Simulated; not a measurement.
## Mn7BiO12: parallel and opposed starts

Does Mn7BiO12 prefer parallel or opposed moments?

Method: PBEsol with U = 4 eV on Mn d; plane-wave spin-polarised DFT, collinear, default PAW files, self-consistent single point.

Report form: the programs' logs are mostly left out.

## 1. Starting point

The structure is monoclinic, space group Cm (No. 8). The conventional cell has a = 10.743 Å, b = 7.522 Å, c = 7.625 Å, α = 90.00°, β = 134.65°, γ = 90.00°. Nearest to Mn lie 4 O at 1.96 to 2.00 Å. Mn has 4 O at 1.96 Å nearest. Mn has 4 O at 1.95 to 1.97 Å nearest. Nearest to Mn lie 6 O at 1.94 to 2.15 Å. Nearest to Mn lie 6 O at 1.95 to 2.15 Å. Bi has 8 O at 2.36 to 2.76 Å nearest. Farther neighbours and most contacts between anions are not listed.

## 2. Start 1: ferro +++++++

The density is converged from the given moments; the state reached depends on that start.

All moments start parallel, the simplest order.

The input, input.yaml:

```yaml
crystal:
  lattice:
    - [5.371688, -3.761209, 0.0]
    - [5.371688, 3.761209, 0.0]
    - [-5.358591, 0.0, 5.424921]
  atoms:
    - { symbol: Mn, position: [0.994469, 0.994469, 0.489726], spin: 4.5 }
    - { symbol: Mn, position: [0.49966, 0.49966, 0.002565], spin: 4.5 }
    - { symbol: Mn, position: [0.503355, 0.503355, 0.502024], spin: 4.5 }
    - { symbol: Mn, position: [0.485788, 0.001857, 0.999121], spin: 4.5 }
    - { symbol: Mn, position: [0.001857, 0.485788, 0.999121], spin: 4.5 }
    - { symbol: Mn, position: [0.499871, 0.002177, 0.497058], spin: 4.5 }
    - { symbol: Mn, position: [0.002177, 0.499871, 0.497058], spin: 4.5 }
    - { symbol: Bi, position: [0.967362, 0.967362, 0.987698] }
    - { symbol: O, position: [0.165046, 0.165046, 0.850303] }
    - { symbol: O, position: [0.810573, 0.810573, 0.487626] }
    - { symbol: O, position: [0.825759, 0.825759, 0.122192] }
    - { symbol: O, position: [0.173695, 0.173695, 0.480966] }
    - { symbol: O, position: [0.3174, 0.6998, 0.837057] }
    - { symbol: O, position: [0.6998, 0.3174, 0.837057] }
    - { symbol: O, position: [0.524315, 0.86998, 0.687392] }
    - { symbol: O, position: [0.86998, 0.524315, 0.687392] }
    - { symbol: O, position: [0.676959, 0.293334, 0.162012] }
    - { symbol: O, position: [0.293334, 0.676959, 0.162012] }
    - { symbol: O, position: [0.500307, 0.139896, 0.328309] }
    - { symbol: O, position: [0.139896, 0.500307, 0.328309] }
magnetization:
  spin_polarized: true
kpoints:
  mp_grid: { grid: [4, 4, 4] }
hamiltonian:
  xc: pbesol
  hubbard:
    sites: [{ species: Mn, l: d, u_eff: 4.0 }]
    projectors: ortho-atomic
scf:
  occupations: { method: fermi_dirac, width: 0.05 }
checkpoint:
  write: ground.run
  compress: false
  write_wavefunctions: false
  write_every: 100000
```

Launch:

```sh
dft run input.yaml --threads 16 --pin off --max-ram 30720MiB --backend cpu --events-out ev --progress --plain --runs-dir out
```

The job ended after 19 s (16 threads of Arm Neoverse V2, shared host; peak memory 3.1 GiB).

Site moment by atom:

```csv
atom,site moment (μB)
Mn1,3.56
Mn2,3.52
Mn3,3.52
Mn4,3.47
Mn5,3.47
Mn6,3.51
Mn7,3.51
Bi8,0.02
O9,-0.10
O10,-0.10
O11,-0.09
O12,-0.10
O13,-0.09
O14,-0.09
O15,-0.09
O16,-0.09
O17,-0.09
O18,-0.09
O19,-0.09
O20,-0.09
```

The run ends ferromagnetic, with moments up to 3.56 μB.

## 3. Order 2, typed as ferri +++−−−−

Opposed moments come next; the k mesh has the same density, so that energies compare.

To compare like with like, the orbital state of the lowest run so far is carried over.

The input, input.yaml:

```yaml
crystal:
  lattice:
    - [5.371688, -3.761209, 0.0]
    - [5.371688, 3.761209, 0.0]
    - [-5.358591, 0.0, 5.424921]
  atoms:
    - { symbol: Mn, position: [0.994469, 0.994469, 0.489726], spin: 4.5 }
    - { symbol: Mn, position: [0.49966, 0.49966, 0.002565], spin: 4.5 }
    - { symbol: Mn, position: [0.503355, 0.503355, 0.502024], spin: 4.5 }
    - { symbol: Mn, position: [0.485788, 0.001857, 0.999121], spin: -4.5 }
    - { symbol: Mn, position: [0.001857, 0.485788, 0.999121], spin: -4.5 }
    - { symbol: Mn, position: [0.499871, 0.002177, 0.497058], spin: -4.5 }
    - { symbol: Mn, position: [0.002177, 0.499871, 0.497058], spin: -4.5 }
    - { symbol: Bi, position: [0.967362, 0.967362, 0.987698] }
    - { symbol: O, position: [0.165046, 0.165046, 0.850303] }
    - { symbol: O, position: [0.810573, 0.810573, 0.487626] }
    - { symbol: O, position: [0.825759, 0.825759, 0.122192] }
    - { symbol: O, position: [0.173695, 0.173695, 0.480966] }
    - { symbol: O, position: [0.3174, 0.6998, 0.837057] }
    - { symbol: O, position: [0.6998, 0.3174, 0.837057] }
    - { symbol: O, position: [0.524315, 0.86998, 0.687392] }
    - { symbol: O, position: [0.86998, 0.524315, 0.687392] }
    - { symbol: O, position: [0.676959, 0.293334, 0.162012] }
    - { symbol: O, position: [0.293334, 0.676959, 0.162012] }
    - { symbol: O, position: [0.500307, 0.139896, 0.328309] }
    - { symbol: O, position: [0.139896, 0.500307, 0.328309] }
magnetization:
  spin_polarized: true
kpoints:
  mp_grid: { grid: [4, 4, 4] }
hamiltonian:
  xc: pbesol
  hubbard:
    occupation_matrices:
      a0_more:
        matrix:
          - [0.7419, -0.0171, 0.0, 0.1431, 0.0]
          - [-0.0171, 0.9939, 0.0, 0.0084, 0.0]
          - [0.0, 0.0, 0.9937, 0.0, -0.0004]
          - [0.1431, 0.0084, 0.0, 0.8964, 0.0]
          - [0.0, 0.0, -0.0004, 0.0, 0.993]
      a0_less:
        matrix:
          - [0.2028, 0.0114, 0.0, -0.0762, 0.0]
          - [0.0114, 0.0821, 0.0, -0.0004, 0.0]
          - [0.0, 0.0, 0.0415, 0.0, -0.0015]
          - [-0.0762, -0.0004, 0.0, 0.1244, 0.0]
          - [0.0, 0.0, -0.0015, 0.0, 0.0435]
      a1_more:
        matrix:
          - [0.9917, 0.0043, 0.0, -0.002, 0.0]
          - [0.0043, 0.9859, 0.0, 0.0057, 0.0]
          - [0.0, 0.0, 0.8453, 0.0, -0.1746]
          - [-0.002, 0.0057, 0.0, 0.9904, 0.0]
          - [0.0, 0.0, -0.1746, 0.0, 0.7858]
      a1_less:
        matrix:
          - [0.0597, -0.0045, 0.0, 0.0195, 0.0]
          - [-0.0045, 0.0737, 0.0, 0.0039, 0.0]
          - [0.0, 0.0, 0.1377, 0.0, 0.1082]
          - [0.0195, 0.0039, 0.0, 0.0753, 0.0]
          - [0.0, 0.0, 0.1082, 0.0, 0.1719]
      a2_more:
        matrix:
          - [0.9919, -0.0031, 0.0, 0.0002, 0.0]
          - [-0.0031, 0.9821, 0.0, -0.0041, 0.0]
          - [0.0, 0.0, 0.8406, 0.0, 0.1742]
          - [0.0002, -0.0041, 0.0, 0.9929, 0.0]
          - [0.0, 0.0, 0.1742, 0.0, 0.7956]
      a2_less:
        matrix:
          - [0.0535, 0.0001, 0.0, 0.0142, 0.0]
          - [0.0001, 0.0838, 0.0, -0.0083, 0.0]
          - [0.0, 0.0, 0.1423, 0.0, -0.1078]
          - [0.0142, -0.0083, 0.0, 0.0704, 0.0]
          - [0.0, 0.0, -0.1078, 0.0, 0.1661]
      a3_more:
        matrix:
          - [0.9643, -0.0446, 0.0148, 0.0053, 0.02]
          - [-0.0446, 0.8745, -0.0236, 0.0973, 0.0608]
          - [0.0148, -0.0236, 0.9322, 0.0888, 0.0251]
          - [0.0053, 0.0973, 0.0888, 0.8298, -0.0667]
          - [0.02, 0.0608, 0.0251, -0.0667, 0.9602]
      a3_less:
        matrix:
          - [0.0901, 0.0353, -0.0255, 0.0081, -0.0099]
          - [0.0353, 0.1477, -0.0001, -0.0399, -0.0352]
          - [-0.0255, -0.0001, 0.0975, -0.0541, -0.0136]
          - [0.0081, -0.0399, -0.0541, 0.1563, 0.0212]
          - [-0.0099, -0.0352, -0.0136, 0.0212, 0.087]
      a4_more:
        matrix:
          - [0.9643, -0.0446, -0.0148, 0.0053, -0.02]
          - [-0.0446, 0.8745, 0.0236, 0.0973, -0.0608]
          - [-0.0148, 0.0236, 0.9322, -0.0888, 0.0251]
          - [0.0053, 0.0973, -0.0888, 0.8298, 0.0667]
          - [-0.02, -0.0608, 0.0251, 0.0667, 0.9602]
      a4_less:
        matrix:
          - [0.0901, 0.0353, 0.0255, 0.0081, 0.0099]
          - [0.0353, 0.1477, 0.0001, -0.0399, 0.0352]
          - [0.0255, 0.0001, 0.0975, 0.0541, -0.0136]
          - [0.0081, -0.0399, 0.0541, 0.1563, -0.0212]
          - [0.0099, 0.0352, -0.0136, -0.0212, 0.087]
      a5_more:
        matrix:
          - [0.9524, 0.0203, 0.0123, -0.0302, -0.0293]
          - [0.0203, 0.8854, -0.0423, -0.0877, -0.0696]
          - [0.0123, -0.0423, 0.9796, -0.0311, -0.0242]
          - [-0.0302, -0.0877, -0.0311, 0.8653, -0.1107]
          - [-0.0293, -0.0696, -0.0242, -0.1107, 0.8951]
      a5_less:
        matrix:
          - [0.0999, -0.0315, -0.01, 0.027, 0.0277]
          - [-0.0315, 0.1401, 0.03, 0.0373, 0.0248]
          - [-0.01, 0.03, 0.0745, 0.0041, 0.0123]
          - [0.027, 0.0373, 0.0041, 0.1357, 0.0567]
          - [0.0277, 0.0248, 0.0123, 0.0567, 0.1078]
      a6_more:
        matrix:
          - [0.9524, 0.0203, -0.0123, -0.0302, 0.0293]
          - [0.0203, 0.8854, 0.0423, -0.0877, 0.0696]
          - [-0.0123, 0.0423, 0.9796, 0.0311, -0.0242]
          - [-0.0302, -0.0877, 0.0311, 0.8653, 0.1107]
          - [0.0293, 0.0696, -0.0242, 0.1107, 0.8951]
      a6_less:
        matrix:
          - [0.0999, -0.0315, 0.01, 0.027, -0.0277]
          - [-0.0315, 0.1401, -0.03, 0.0373, -0.0248]
          - [0.01, -0.03, 0.0745, -0.0041, 0.0123]
          - [0.027, 0.0373, -0.0041, 0.1357, -0.0567]
          - [-0.0277, -0.0248, 0.0123, -0.0567, 0.1078]
    sites:
      - { site: 0, l: d, u_eff: 4.0, starting_ns: [{ spin: up, occupation_matrix: a0_more }, { spin: down, occupation_matrix: a0_less }] }
      - { site: 1, l: d, u_eff: 4.0, starting_ns: [{ spin: up, occupation_matrix: a1_more }, { spin: down, occupation_matrix: a1_less }] }
      - { site: 2, l: d, u_eff: 4.0, starting_ns: [{ spin: up, occupation_matrix: a2_more }, { spin: down, occupation_matrix: a2_less }] }
      - { site: 3, l: d, u_eff: 4.0, starting_ns: [{ spin: up, occupation_matrix: a3_less }, { spin: down, occupation_matrix: a3_more }] }
      - { site: 4, l: d, u_eff: 4.0, starting_ns: [{ spin: up, occupation_matrix: a4_less }, { spin: down, occupation_matrix: a4_more }] }
      - { site: 5, l: d, u_eff: 4.0, starting_ns: [{ spin: up, occupation_matrix: a5_less }, { spin: down, occupation_matrix: a5_more }] }
      - { site: 6, l: d, u_eff: 4.0, starting_ns: [{ spin: up, occupation_matrix: a6_less }, { spin: down, occupation_matrix: a6_more }] }
    projectors: ortho-atomic
scf:
  occupations: { method: fermi_dirac, width: 0.05 }
  lower_state_search: "off"
checkpoint:
  write: ground.run
  compress: false
  write_wavefunctions: false
  write_every: 100000
```

Wall time 19 s (16 threads); peak memory 3 GiB; 4.7 min of CPU time.

Site moment by atom:

```csv
atom,site moment (μB)
Mn1,3.41
Mn2,3.40
Mn3,3.38
Mn4,-3.44
Mn5,-3.44
Mn6,-3.48
Mn7,-3.48
Bi8,0.01
O9,0.01
O10,0.02
O11,0.01
O12,0.01
O13,-0.01
O14,-0.01
O15,-0.01
O16,-0.01
O17,0.00
O18,0.00
O19,0.01
O20,0.01
```

The run ends ferrimagnetic, with moments up to 3.48 μB, 32.3 meV an atom above the first run in free energy.

## 4. Order 3, typed as ferri ++++−−−

A self-consistent run from these starting moments shows which magnetic state they lead to.

The shells start from the occupation matrices of the lowest run so far, in the hope that the orders share one orbital state.

input.yaml, as its differences from that of step 3:

```diff
@@ -9,3 +9,3 @@
     - { symbol: Mn, position: [0.503355, 0.503355, 0.502024], spin: 4.5 }
-    - { symbol: Mn, position: [0.485788, 0.001857, 0.999121], spin: -4.5 }
+    - { symbol: Mn, position: [0.485788, 0.001857, 0.999121], spin: 4.5 }
     - { symbol: Mn, position: [0.001857, 0.485788, 0.999121], spin: -4.5 }
@@ -136,3 +136,3 @@
       - { site: 2, l: d, u_eff: 4.0, starting_ns: [{ spin: up, occupation_matrix: a2_more }, { spin: down, occupation_matrix: a2_less }] }
-      - { site: 3, l: d, u_eff: 4.0, starting_ns: [{ spin: up, occupation_matrix: a3_less }, { spin: down, occupation_matrix: a3_more }] }
+      - { site: 3, l: d, u_eff: 4.0, starting_ns: [{ spin: up, occupation_matrix: a3_more }, { spin: down, occupation_matrix: a3_less }] }
       - { site: 4, l: d, u_eff: 4.0, starting_ns: [{ spin: up, occupation_matrix: a4_less }, { spin: down, occupation_matrix: a4_more }] }
```

It took 29 s on 16 threads; peak memory 3.5 GiB; 7.3 min of CPU time.

Site moment by atom:

```csv
atom,site moment (μB)
Mn1,3.45
Mn2,3.43
Mn3,3.42
Mn4,3.35
Mn5,-3.40
Mn6,-3.37
Mn7,-3.47
Bi8,0.01
O9,-0.04
O10,0.00
O11,-0.03
O12,-0.01
O13,-0.10
O14,-0.02
O15,0.02
O16,-0.02
O17,-0.10
O18,-0.01
O19,0.03
O20,0.00
```

The run ends ferrimagnetic, with moments up to 3.47 μB, 39.4 meV an atom above the first run in free energy.

## 5. Order 4, typed as ferri +−+−−−−

The shells start from the occupation matrices of the lowest run so far, in the hope that the orders share one orbital state.

input.yaml, as its differences from that of step 4:

```diff
@@ -7,5 +7,5 @@
     - { symbol: Mn, position: [0.994469, 0.994469, 0.489726], spin: 4.5 }
-    - { symbol: Mn, position: [0.49966, 0.49966, 0.002565], spin: 4.5 }
+    - { symbol: Mn, position: [0.49966, 0.49966, 0.002565], spin: -4.5 }
     - { symbol: Mn, position: [0.503355, 0.503355, 0.502024], spin: 4.5 }
-    - { symbol: Mn, position: [0.485788, 0.001857, 0.999121], spin: 4.5 }
+    - { symbol: Mn, position: [0.485788, 0.001857, 0.999121], spin: -4.5 }
     - { symbol: Mn, position: [0.001857, 0.485788, 0.999121], spin: -4.5 }
@@ -134,5 +134,5 @@
       - { site: 0, l: d, u_eff: 4.0, starting_ns: [{ spin: up, occupation_matrix: a0_more }, { spin: down, occupation_matrix: a0_less }] }
-      - { site: 1, l: d, u_eff: 4.0, starting_ns: [{ spin: up, occupation_matrix: a1_more }, { spin: down, occupation_matrix: a1_less }] }
+      - { site: 1, l: d, u_eff: 4.0, starting_ns: [{ spin: up, occupation_matrix: a1_less }, { spin: down, occupation_matrix: a1_more }] }
       - { site: 2, l: d, u_eff: 4.0, starting_ns: [{ spin: up, occupation_matrix: a2_more }, { spin: down, occupation_matrix: a2_less }] }
-      - { site: 3, l: d, u_eff: 4.0, starting_ns: [{ spin: up, occupation_matrix: a3_more }, { spin: down, occupation_matrix: a3_less }] }
+      - { site: 3, l: d, u_eff: 4.0, starting_ns: [{ spin: up, occupation_matrix: a3_less }, { spin: down, occupation_matrix: a3_more }] }
       - { site: 4, l: d, u_eff: 4.0, starting_ns: [{ spin: up, occupation_matrix: a4_less }, { spin: down, occupation_matrix: a4_more }] }
```

Wall time 22 s (16 threads); peak memory 3 GiB; 5.4 min of CPU time.

The run ends ferrimagnetic, with moments up to 3.52 μB, 21.1 meV an atom above the first run in free energy.

## 6. Start 5: ferri +−++++−

To compare like with like, the orbital state of the lowest run so far is carried over.

input.yaml, as its differences from that of step 5:

```diff
@@ -9,5 +9,5 @@
     - { symbol: Mn, position: [0.503355, 0.503355, 0.502024], spin: 4.5 }
-    - { symbol: Mn, position: [0.485788, 0.001857, 0.999121], spin: -4.5 }
-    - { symbol: Mn, position: [0.001857, 0.485788, 0.999121], spin: -4.5 }
-    - { symbol: Mn, position: [0.499871, 0.002177, 0.497058], spin: -4.5 }
+    - { symbol: Mn, position: [0.485788, 0.001857, 0.999121], spin: 4.5 }
+    - { symbol: Mn, position: [0.001857, 0.485788, 0.999121], spin: 4.5 }
+    - { symbol: Mn, position: [0.499871, 0.002177, 0.497058], spin: 4.5 }
     - { symbol: Mn, position: [0.002177, 0.499871, 0.497058], spin: -4.5 }
@@ -136,5 +136,5 @@
       - { site: 2, l: d, u_eff: 4.0, starting_ns: [{ spin: up, occupation_matrix: a2_more }, { spin: down, occupation_matrix: a2_less }] }
-      - { site: 3, l: d, u_eff: 4.0, starting_ns: [{ spin: up, occupation_matrix: a3_less }, { spin: down, occupation_matrix: a3_more }] }
-      - { site: 4, l: d, u_eff: 4.0, starting_ns: [{ spin: up, occupation_matrix: a4_less }, { spin: down, occupation_matrix: a4_more }] }
-      - { site: 5, l: d, u_eff: 4.0, starting_ns: [{ spin: up, occupation_matrix: a5_less }, { spin: down, occupation_matrix: a5_more }] }
+      - { site: 3, l: d, u_eff: 4.0, starting_ns: [{ spin: up, occupation_matrix: a3_more }, { spin: down, occupation_matrix: a3_less }] }
+      - { site: 4, l: d, u_eff: 4.0, starting_ns: [{ spin: up, occupation_matrix: a4_more }, { spin: down, occupation_matrix: a4_less }] }
+      - { site: 5, l: d, u_eff: 4.0, starting_ns: [{ spin: up, occupation_matrix: a5_more }, { spin: down, occupation_matrix: a5_less }] }
       - { site: 6, l: d, u_eff: 4.0, starting_ns: [{ spin: up, occupation_matrix: a6_less }, { spin: down, occupation_matrix: a6_more }] }
```

The job ended after 30 s (16 threads; peak memory 3.5 GiB; 7.6 min of CPU time).

The run ends ferrimagnetic, with moments up to 3.51 μB, 29.7 meV an atom above the first run in free energy.

## 7. Ranking

Lowest of the starts tried; no proof of the ground state. Ranking, by row:

```csv
typed order,final state,order kept,energy over the lowest (meV an atom),energy (meV a magnetic atom),largest moment (μB),net moment (μB a cell),atoms
ferro +++++++,ferromagnetic,yes,0,0,3.558,28,20
ferri +-+----,ferrimagnetic,yes,21.13,60.38,3.517,-12,20
ferri +-++++-,ferrimagnetic,yes,29.73,84.95,3.513,12,20
ferri +++----,ferrimagnetic,yes,32.26,92.17,3.477,-4,20
ferri ++++---,ferrimagnetic,yes,39.39,112.5,3.471,3.999,20
```

## 8. Against a Heisenberg model

Couplings from a run on the lowest state (constrained moments), for some of the shells:

```csv
pair,distance (Å),mean J (meV),range within the shell (meV)
Mn–Mn,3.26,5.57,0
Mn–Mn,3.27,7.80,0.70
Mn–Mn,3.28,5.57,4.0
Mn–Mn,3.29,5.44,1.1
Mn–Mn,3.31,7.99,0
Mn–Mn,3.32,4.28,1.2
Mn–Mn,3.64,11.0,0
Mn–Mn,3.74,11.8,2.4
Mn–Mn,3.76,5.02,12
Mn–Mn,3.78,2.77,11
Mn–Mn,3.84,-1.38,0
Mn–Mn,3.86,-1.42,0
Mn–Mn,3.88,12.2,1.5
```

With E = −Σ J e·e over ordered pairs, summed pair by pair out to 7.64 Å, the orders cost (meV a magnetic atom):

```csv
typed order,self-consistent,from the couplings
ferro +++++++,0.0,0.0
ferri +-+----,60.4,56.1
ferri +-++++-,84.9,77.3
ferri +++----,92.2,86.7
ferri ++++---,112.5,106.8
```

## 9. Results

```
lowest state found                : ferromagnetic (typed ferro +++++++)
largest site moment in that state : 3.56 μB
net moment a cell in that state   : 28 μB
next state                        : ferrimagnetic, 60.4 meV a magnetic atom higher
```

Of the runs that finished, the ferromagnetic state from the start «ferro +++++++» lies lowest, with moments up to 3.56 μB, 60 meV a magnetic atom below the next, a ferrimagnetic state. The moments on Mn change by no more than 5 % between the orders, so they keep their size. The couplings rank the orders as the self-consistent runs do; the largest miss is 7.69 meV, on an order at 84.9 meV.

To bear in mind: Only free energies at a smearing of 0.05 eV are compared; with states at the Fermi level the differences shift at zero width. Only the starts of this study were tried, which is no proof of the ground state: further patterns and wavevectors are not in the ranking. The cell is a computed entry of a database, at its computed volume; whether it is the phase that this substance takes at low temperature was not checked, so the results belong to this structure alone. This state has no gap, for one spin at least. Whether the real crystal is a metal was not checked: correlation or a distortion that this level or cell lacks can open a gap in such compounds, and a U can create order in a metal.

[Logs and program files are shortened in this print: banners, set-up blocks, solver, clock and traceback lines can be left out without a mark of their own.]

[Logs are printed without paths, hosts, clocks, repeated set-up lines and the standing remarks that a program may print on its own settings, such as how far it seeks lower states.]

[Hosts, paths, dates, database ids (printed as entryN), source tags and the programs' standing remarks are cut or masked in the printed files.]

[Where a cell is said to come from a database of computed structures, the database is the Materials Project.]
